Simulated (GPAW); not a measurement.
NiO2 (R-3m), treated twice.

```xyz
3
Lattice="1.4021 0.8095 6.9743 -1.4021 0.8095 6.9743 0.0000 -1.6190 6.9743" Properties=species:S:1:pos:R:3 pbc="T T T"
Ni    0.0000    0.0000    0.0000
O     0.0000    0.0000   12.9975
O     0.0000    0.0000    7.9254
```

The cell and positions are those that the Materials Project relaxed with its own functionals (PBE, PBE+U or r2SCAN), kept fixed.

The first (GPAW, G0W0 on LDA, PAW, 4×4×4 mesh, 74 bands, screening to 78 eV, Godby-Needs plasmon pole) moved the gap on the mesh from 1.30 eV to 3.33 eV.

Question: What gap does the second give (GPAW, G0W0 on LDA, PAW, 4×4×4 mesh, 74 bands, screening to 78 eV, full frequency, Hilbert transform)?

3.17 eV, that is −0.17 eV from the first. The treatment of frequency matters here.

These stock PAW sets were not made for GW.

In the G0W0 run levels were corrected at 3 k points alone, so a gap called «on the mesh» is the least over those, and an edge elsewhere would be missed.

Wall times in the study that this comes from, which may hold more runs than are used here (GPAW, LDA, NiO2, 3 atoms, cutoff 600 eV), all on 4 MPI ranks of Arm Neoverse V2, shared host:

| run | k-mesh | bands | screening cutoff | frequencies | wall time |
| --- | --- | --- | --- | --- | --- |
| SCF | 10×10×10 | – | – | – | 83 s |
| states at fixed density | 4×4×4 | 169 | – | – | 38 s |
| G0W0 | 4×4×4 | 74 | 78 eV | plasmon pole | 2.7 min |
| G0W0 | 4×4×4 | 74 | 78 eV | full frequency | 2.9 min |

Each time is that of one step. Some steps read the files of earlier runs, which need not all be listed here.

[Paths, hosts, dates, memory and timing lines, banners, echoed tables and standing remarks are left out of the program output.]

[Logs are printed without paths, hosts, clocks, repeated set-up lines and the standing remarks that a program may print on its own settings, such as how far it seeks lower states.]

[Runs of the session that timed out or met a known fault of the program may be left out.]

[Hosts, paths, dates, database ids (printed as entryN), source tags and the programs' standing remarks are cut or masked in the printed files.]
